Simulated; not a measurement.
## TiO2 (Anatase, I4_1/amd) under biaxial strain in the (001) plane, that of a and b

Wanted: the shifts of the zone-centre modes of TiO2 (Anatase, I4_1/amd) with strain.

Program: an electronic-structure code. Level of theory: DFT LDA, scalar-relativistic, plane waves, PAW; PAW set soft_1. Results are calculated unless marked as measured.

This is a report of a sequence of runs, with most program output left out.

## Step 1: The starting structure

Symmetry: I4_1/amd, No. 141, tetragonal system. The conventional cell has a = 3.784 Å, b = 3.784 Å, c = 9.515 Å, α = 90.00°, β = 90.00°, γ = 90.00°. Nearest to O lie 3 Ti at 1.93 to 1.98 Å. Nearest to Ti lie 6 O at 1.93 to 1.98 Å. Farther neighbours and most contacts between anions are not listed.

As a file:

```cif
data_structure
_symmetry_space_group_name_H-M 'P 1'
_symmetry_Int_Tables_number 1
_cell_length_a 5.4582
_cell_length_b 5.4582
_cell_length_c 5.4582
_cell_angle_alpha 139.435
_cell_angle_beta 139.435
_cell_angle_gamma 58.713
_cell_volume 68.13
loop_
_atom_site_label
_atom_site_type_symbol
_atom_site_fract_x
_atom_site_fract_y
_atom_site_fract_z
_atom_site_occupancy
O1 O 0.20810 0.20810 0.00000 1
O2 O 0.95810 0.45810 0.50000 1
O3 O 0.54190 0.04190 0.50000 1
O4 O 0.79190 0.79190 0.00000 1
Ti5 Ti 0.00000 0.00000 0.00000 1
Ti6 Ti 0.75000 0.25000 0.50000 1
```

## Step 2: Bringing the structure to rest

Harmonic phonons are second derivatives at a point where the forces vanish, and they are wanted at zero stress, so atoms and cell are relaxed first.

Input file input.yaml:

```yaml
crystal:
  lattice:
    - [-1.8921, 1.8921, 4.7573]
    - [1.8921, -1.8921, 4.7573]
    - [1.8921, 1.8921, -4.7573]
  atoms:
    - { symbol: O, position: [0.2081, 0.2081, 0.0] }
    - { symbol: O, position: [0.9581, 0.4581, 0.5] }
    - { symbol: O, position: [0.5419, 0.0419, 0.5] }
    - { symbol: O, position: [0.7919, 0.7919, 0.0] }
    - { symbol: Ti, position: [0.0, 0.0, 0.0] }
    - { symbol: Ti, position: [0.75, 0.25, 0.5] }
kpoints:
  mp_grid: { grid: [10, 10, 10] }
hamiltonian:
  xc: lda
  pseudopotentials: { kind: paw, paw: { folder: soft_1 }, xc_functional: pbe }
scf:
  occupations: { method: gaussian, width: 0.02 }
output:
  forces: true
  stress: true
  eigenvalues: true
relax:
  adjacent_minimum: "off"
  f_tol: 0.005
  max_steps: 80
  cell: { stress_tol: 0.05 }
```

Started as:

```
dft run input.yaml --threads 8 --pin off --max-ram 20480MiB --backend cpu --events-out ev --progress --plain --runs-dir out
```

The job ended after 10 s (8 threads of Intel Xeon 6975P-C (Granite Rapids), shared host; peak memory 0.6 GiB; 56 s of CPU time).

Step by step:

```
step  energy less that of the first step (eV)  largest force component (eV/Å)  pressure (GPa)  volume (Å³)
   1                                   0.0000                          0.1215           -6.63        68.13
   2                                  -0.0431                          0.0201           -2.01        66.72
   3                                  -0.0491                          0.0089            0.11        66.13
   4                                  -0.0491                          0.0050            0.02        66.15
   5                                  -0.0491                          0.0075           -0.01        66.18
   6                                  -0.0490                          0.0003            0.00        66.19
  7*                                  -0.0432                          0.0008           -0.17        66.19
   8                                  -0.0434                          0.0000            0.00        66.15
  9*                                  -0.0432                          0.0000            0.00        66.15
```

Relaxation steps marked * repeat the geometry before them on a plane-wave basis chosen anew for their cell, so energy and pressure can jump there.

The run keeps the 16 symmetry operations that it works with, so distortions that break them were not tested.

```
conventional cell, symmetrised  before  after  change
                         a (Å)   3.784  3.740  -1.2 %
                         b (Å)   3.784  3.740  -1.2 %
                         c (Å)   9.515  9.458  -0.6 %
              volume (Å³/atom)   11.35  11.02  -2.9 %
```

Final coordinates:

```cif
data_structure
_symmetry_space_group_name_H-M 'P 1'
_symmetry_Int_Tables_number 1
_cell_length_a 5.4184
_cell_length_b 5.4184
_cell_length_c 5.4184
_cell_angle_alpha 139.623
_cell_angle_beta 139.623
_cell_angle_gamma 58.426
_cell_volume 66.15
loop_
_atom_site_label
_atom_site_type_symbol
_atom_site_fract_x
_atom_site_fract_y
_atom_site_fract_z
_atom_site_occupancy
O1 O 0.20794 0.20794 0.00000 1
O2 O 0.95794 0.45794 0.50000 1
O3 O 0.54206 0.04206 0.50000 1
O4 O 0.79206 0.79206 0.00000 1
Ti5 Ti 0.00000 0.00000 0.00000 1
Ti6 Ti 0.75000 0.25000 0.50000 1
```

This step gave:

| Item | Value |
| --- | --- |
| pressure | -0.004978 GPa |
| gap on the k-mesh | 2.106 eV |
| volume per atom | 11.02 Å³ |

In this step the volume went from 11.35 to 11.02 Å³/atom.

## Step 3: Tight relaxation

Phonons need small forces and stress, so the relaxation is finished with tight tolerances on 12×12×12 k points.

Input file input.yaml:

```yaml
crystal:
  lattice:
    - [-1.8699298055, 1.8699298055, 4.7292465608]
    - [1.8699298055, -1.8699298055, 4.7292465608]
    - [1.8699298055, 1.8699298055, -4.7292465608]
  atoms:
    - { symbol: O, position: [0.2079444869, 0.2079444869, 0.0] }
    - { symbol: O, position: [0.9579444869, 0.4579444869, 0.5] }
    - { symbol: O, position: [0.5420555131, 0.0420555131, 0.5] }
    - { symbol: O, position: [0.7920555131, 0.7920555131, 0.0] }
    - { symbol: Ti, position: [0.0, 0.0, 0.0] }
    - { symbol: Ti, position: [0.75, 0.25, 0.5] }
kpoints:
  mp_grid: { grid: [12, 12, 12] }
hamiltonian:
  xc: lda
  pseudopotentials: { kind: paw, paw: { folder: soft_1 }, xc_functional: pbe }
scf:
  occupations: { method: fixed }
output:
  forces: true
  stress: true
  eigenvalues: true
relax:
  adjacent_minimum: "off"
  f_tol: 0.001
  max_steps: 60
  cell: { stress_tol: 0.01 }
```

Run time: 3.9 s. Hardware: 8 threads; peak memory 0.65 GiB; 22 s of CPU time.

Little changed from the start: no atom moved by 0.005 Å and no cell edge by 0.1 %.

Numbers from this step:

* pressure: -0.004825 GPa
* gap on the k-mesh: 2.094 eV

The largest force component left is 0.019 meV/Å and the pressure is -0.005 GPa, within the tolerances set. The cell now holds 11.02 Å³/atom.

## Step 4: Modes at rest

The modes at rest are the reference of the series, and the response to a field gives the dielectric tensor and the Born charges.

input.yaml, as its differences from that of step 3:

```diff
@@ -20,9 +20,6 @@
 output:
-  forces: true
-  stress: true
   eigenvalues: true
-relax:
-  adjacent_minimum: "off"
-  f_tol: 0.001
-  max_steps: 60
-  cell: { stress_tol: 0.01 }
+phonons:
+  method: dfpt
+  dielectric: true
+  rigid_motions: translations
```

The job ended after 3.4 min (8 threads; peak memory 7.2 GiB).

Numbers from this step:

| Quantity | Value |
| --- | --- |
| sum-rule residual before enforcement | 3.21e-5 eV/Å² |
| miss of the charge sum rule | 0.005097 e |
| estimated error of the dielectric tensor | 0.02024 |
| estimated error of the Born charges | 0.02194 e |
| point group | 4/mmm |
| highest optical mode at the zone centre (no LO-TO term) | 638.2 cm⁻¹ |
| lowest optical zone-centre mode | 150.1 cm⁻¹ |
| mean high-frequency dielectric constant | 6.673 |
| largest Born charge (third of the trace) | 6.283 e |
| mean static dielectric constant | 44.34 |
| top of the zone-centre spectrum with the field | 865.1 cm⁻¹ |

Without the LO-TO term. Patterns of degenerate modes are one choice out of their space. Modes at Γ, with each element's share of the kinetic energy:

```
mode  frequency (cm⁻¹)  symmetry  O %  Ti %
   1               0.0  acoustic   40    60
   2               0.0  acoustic   40    60
   3               0.0  acoustic   40    60
   4             150.1        Eg    5    95
   5             150.1        Eg    5    95
   6             164.2        Eg   96     4
   7             164.2        Eg   96     4
   8             240.4        Eu   64    36
   9             240.4        Eu   64    36
  10             348.2       A2u   60    40
  11             384.1       B1g    0   100
  12             442.4        Eu   96     4
  13             442.4        Eu   96     4
  14             503.2       B1g  100     0
  15             528.2       A1g  100     0
  16             551.5       B2u  100     0
  17             638.2        Eg   99     1
  18             638.2        Eg   99     1
```

Displacements in mode 5 (150.1 cm⁻¹), the largest set to 1:
```
O1   0.00 -0.09  0.00
O2   0.00 -0.37  0.00
O3   0.00  0.09  0.00
O4   0.00  0.37  0.00
Ti5  0.00  1.00  0.00
Ti6  0.00 -1.00  0.00
```

Displacements in mode 18 (638.2 cm⁻¹), the largest set to 1:
```
O1   0.00  1.00  0.00
O2   0.00  0.13  0.00
O3   0.00 -1.00  0.00
O4   0.00 -0.13  0.00
Ti5  0.00  0.04  0.00
Ti6  0.00 -0.04  0.00
```

Optical modes at the zone centre, without and with the macroscopic field of the longitudinal modes; each column is sorted by frequency, so a row need not hold one and the same mode. Modes with and without the field, by row:

```
rank among optical modes  no field (cm⁻¹)  q along (1, 0, 0) (cm⁻¹)  q along (0, 0, 1) (cm⁻¹)
                       1            150.1                     150.1                     150.1
                       2            150.1                     150.1                     150.1
                       3            164.2                     164.2                     164.2
                       4            164.2                     164.2                     164.2
                       5            240.4                     240.4                     240.4
                       6            240.4                       341                     240.4
                       7            348.2                     348.2                     384.1
                       8            384.1                     384.1                     442.4
                       9            442.4                     442.4                     442.4
                      10            442.4                     503.2                     503.2
                      11            503.2                     528.2                     528.2
                      12            528.2                     551.5                     551.5
                      13            551.5                     638.2                     638.2
                      14            638.2                     638.2                     638.2
                      15            638.2                     865.1                     725.9
```

Born charge (rows field, columns displacement) (e), principal values of the symmetric part by kind of site:

```
atom  atoms with these values    low  middle   high   mean
  O1                        4  -5.43   -2.86  -1.13  -3.14
 Ti5                        2   5.73    6.56   6.56   6.28
```

In full for O1:

```
-1.13  0.00  0.00
 0.00 -5.43  0.00
 0.00  0.00 -2.86
```

High-frequency dielectric tensor:

```
6.87 0.00 0.00
0.00 6.87 0.00
0.00 0.00 6.27
```

Static dielectric tensor (ions relaxed, fixed cell):

```
52.89  0.00  0.00
 0.00 52.89  0.00
 0.00  0.00 27.25
```

Transverse modes. Lines of the infrared spectrum (strongest = 100):

```
position (cm⁻¹)  label  relative intensity
            150     Eg                 0.0
            164     Eg                 0.0
            240     Eu                  92
            348    A2u                  58
            384    B1g                 0.0
            442     Eu                 100
            503    B1g                 0.0
            528    A1g                 0.0
            552    B2u                 0.0
            638     Eg                 0.0
```

Before it was imposed, the acoustic sum rule was missed by 3.2e-5 eV/Å² and the charge sum rule by 0.0051 e. Small misses are needed for a sound result but don't prove that mesh and cutoff are converged. The lowest optical mode is real, 150 cm⁻¹.

## Step 5: A member of the series: biaxial strain of +4 % in the (001) plane, that of a and b

The cell takes a biaxial strain of +4 % in the (001) plane, that of a and b. The strained lengths are held, while the rest of the cell and the atoms relax.

Input file input.yaml:

```yaml
crystal:
  lattice:
    - [-1.9447269979, 1.9447269979, 4.5392585365]
    - [1.9447269979, -1.9447269979, 4.5392585365]
    - [1.9447269979, 1.9447269979, -4.5392585365]
  atoms:
    - { symbol: O, position: [0.2133911957, 0.2133911957, 0.0] }
    - { symbol: O, position: [0.9633911957, 0.4633911957, 0.5] }
    - { symbol: O, position: [0.5366088043, 0.0366088043, 0.5] }
    - { symbol: O, position: [0.7866088043, 0.7866088043, 0.0] }
    - { symbol: Ti, position: [0.0, 0.0, 0.0] }
    - { symbol: Ti, position: [0.75, 0.25, 0.5] }
  conventional_axes: [[0, 1, 1], [1, 0, 1], [1, 1, 0]]
kpoints:
  mp_grid: { grid: [12, 12, 12] }
hamiltonian:
  xc: lda
  pseudopotentials: { kind: paw, paw: { folder: soft_1 }, xc_functional: pbe }
scf:
  occupations: { method: fixed }
output:
  forces: true
  stress: true
  eigenvalues: true
relax:
  adjacent_minimum: "off"
  f_tol: 0.001
  max_steps: 60
  cell: { stress_tol: 0.01, fix: [a, b, gamma] }
```

Elapsed: 9.8 s, on 8 threads; peak memory 0.69 GiB; 70 s of CPU time.

The steps of the relaxation:

```
step  energy less that of the first step (eV)  largest force component (eV/Å)  pressure (GPa)  volume (Å³)
   1                                   0.0000                          0.0329           -9.97        68.67
   2                                  -0.0055                          0.0246           -9.12        68.25
   3                                  -0.0073                          0.0016           -8.42        67.97
   4                                  -0.0073                          0.0000           -8.44        67.97
  5*                                  -0.0051                          0.0003           -8.50        67.97
   6                                  -0.0052                          0.0001           -8.44        67.94
  7*                                  -0.0051                          0.0001           -8.44        67.94
```

Relaxation steps marked * repeat the geometry before them on a plane-wave basis chosen anew for their cell, so energy and pressure can jump there.

The run keeps the 16 symmetry operations that it works with, so distortions that break them were not tested.

```
conventional cell, symmetrised  before  after  change
                         a (Å)   3.889  3.889  +0.0 %
                         b (Å)   3.889  3.889  +0.0 %
                         c (Å)   9.079  8.982  -1.1 %
              volume (Å³/atom)   11.44  11.32  -1.1 %
```

The atoms that moved most (Å, as changes of fractional coordinates times the final cell):

```
atom     dx     dy      dz  length
  O2  0.000  0.000   0.012   0.012
  O1  0.000  0.000   0.012   0.012
  O3  0.000  0.000  -0.012   0.012
  O4  0.000  0.000  -0.012   0.012
```

The relaxed structure:

```cif
data_structure
_symmetry_space_group_name_H-M 'P 1'
_symmetry_Int_Tables_number 1
_cell_length_a 5.2663
_cell_length_b 5.2663
_cell_length_c 5.2663
_cell_angle_alpha 136.658
_cell_angle_beta 136.658
_cell_angle_gamma 62.965
_cell_volume 67.94
loop_
_atom_site_label
_atom_site_type_symbol
_atom_site_fract_x
_atom_site_fract_y
_atom_site_fract_z
_atom_site_occupancy
O1 O 0.21472 0.21472 0.00000 1
O2 O 0.96472 0.46472 0.50000 1
O3 O 0.53528 0.03528 0.50000 1
O4 O 0.78528 0.78528 0.00000 1
Ti5 Ti 0.00000 0.00000 0.00000 1
Ti6 Ti 0.75000 0.25000 0.50000 1
```

This step gave:

```
pressure          : -8.439 GPa
gap on the k-mesh : 1.784 eV
volume per atom   : 11.32 Å³
```

The largest force component left is 0.067 meV/Å.

## Step 6: Modes of this member: biaxial strain of +4 % in the (001) plane, that of a and b

The zone-centre modes follow for biaxial strain of +4 % in the (001) plane, that of a and b, with the response to a field.

input.yaml, the sections that differ from step 5:

```yaml
crystal:
  lattice:
    - [-1.9447269979, 1.9447269979, 4.4911264073]
    - [1.9447269979, -1.9447269979, 4.4911264073]
    - [1.9447269979, 1.9447269979, -4.4911264073]
  atoms:
    - { symbol: O, position: [0.2147233933, 0.2147233933, 0.0] }
    - { symbol: O, position: [0.9647233933, 0.4647233933, 0.5] }
    - { symbol: O, position: [0.5352766067, 0.0352766067, 0.5] }
    - { symbol: O, position: [0.7852766067, 0.7852766067, 0.0] }
    - { symbol: Ti, position: [0.0, 0.0, 0.0] }
    - { symbol: Ti, position: [0.75, 0.25, 0.5] }
output:
  eigenvalues: true
phonons:
  method: dfpt
  dielectric: true
  rigid_motions: translations
# kpoints, hamiltonian, scf: as in step 5
# relax: removed
```

The job ended after 2.5 min (8 threads; peak memory 7.3 GiB; 17 min of CPU time).

Numbers from this step:

```yaml
sum_rule_residual_before_enforcement: 2.91e-4 eV/Å²
miss_of_the_charge_sum_rule: 0.003899 e
estimated_error_of_the_dielectric_tensor: 0.02052
estimated_error_of_the_born_charges: 0.02142 e
highest_optical_mode_at_the_zone_centre_no_lo_to_term: 579.1 cm⁻¹
lowest_optical_zone_centre_mode: 44.32 cm⁻¹
mean_high_frequency_dielectric_constant: 6.793
largest_born_charge_third_of_the_trace: 6.260 e
mean_static_dielectric_constant: 477.1
top_of_the_zone_centre_spectrum_with_the_field: 761.0 cm⁻¹
```

Without the LO-TO term. Patterns of degenerate modes are one choice out of their space. Modes at Γ, with each element's share of the kinetic energy:

```
mode  frequency (cm⁻¹)  symmetry  O %  Ti %
   1               0.0  acoustic   40    60
   2               0.0  acoustic   40    60
   3               0.0  acoustic   40    60
   4              44.3        Eg    0   100
   5              44.3        Eg    0   100
   6              70.1        Eu   61    39
   7              70.1        Eu   61    39
   8             200.8        Eg  100     0
   9             200.8        Eg  100     0
  10             381.3        Eu   99     1
  11             381.3        Eu   99     1
  12             388.4       A2u   60    40
  13             399.4       B1g    1    99
  14             510.9       B1g   99     1
  15             541.8       A1g  100     0
  16             542.7        Eg  100     0
  17             542.7        Eg  100     0
  18             579.1       B2u  100     0
```

Displacements in mode 5 (44.3 cm⁻¹), the largest set to 1:
```
O1   0.00  0.11  0.00
O2   0.00  0.03  0.00
O3   0.00 -0.11  0.00
O4   0.00 -0.03  0.00
Ti5  0.00  1.00  0.00
Ti6  0.00 -1.00  0.00
```

Displacements in mode 11 (381.3 cm⁻¹), the largest set to 1:
```
O1  -0.04 -0.83  0.00
O2   0.03  1.00  0.00
O3  -0.04 -0.83  0.00
O4   0.03  1.00  0.00
Ti5  0.00 -0.06  0.00
Ti6  0.00 -0.06  0.00
```

Transverse modes. Lines of the infrared spectrum (strongest = 100):

```
position (cm⁻¹)  relative intensity
             44                 0.0
             70                 100
            201                 0.0
            381                  12
            388                  40
            399                 0.0
            511                 0.0
            542                 0.0
            543                 0.0
            579                 0.0
```

Without the LO-TO term the lowest optical mode is real, 44.3 cm⁻¹, and the highest lies at 579.1 cm⁻¹.

Between step 4 and this run (strain 4 %) the value for the highest optical mode at the zone centre (no LO-TO term) moves from 638 cm⁻¹ to 579 cm⁻¹ (-9 %).

(Continued in part 2 of 2.)

[Logs are printed without paths, hosts, clocks, repeated set-up lines and the standing remarks that a program may print on its own settings, such as how far it seeks lower states.]

[Hosts, paths, dates, database ids (printed as entryN), source tags and the programs' standing remarks are cut or masked in the printed files.]
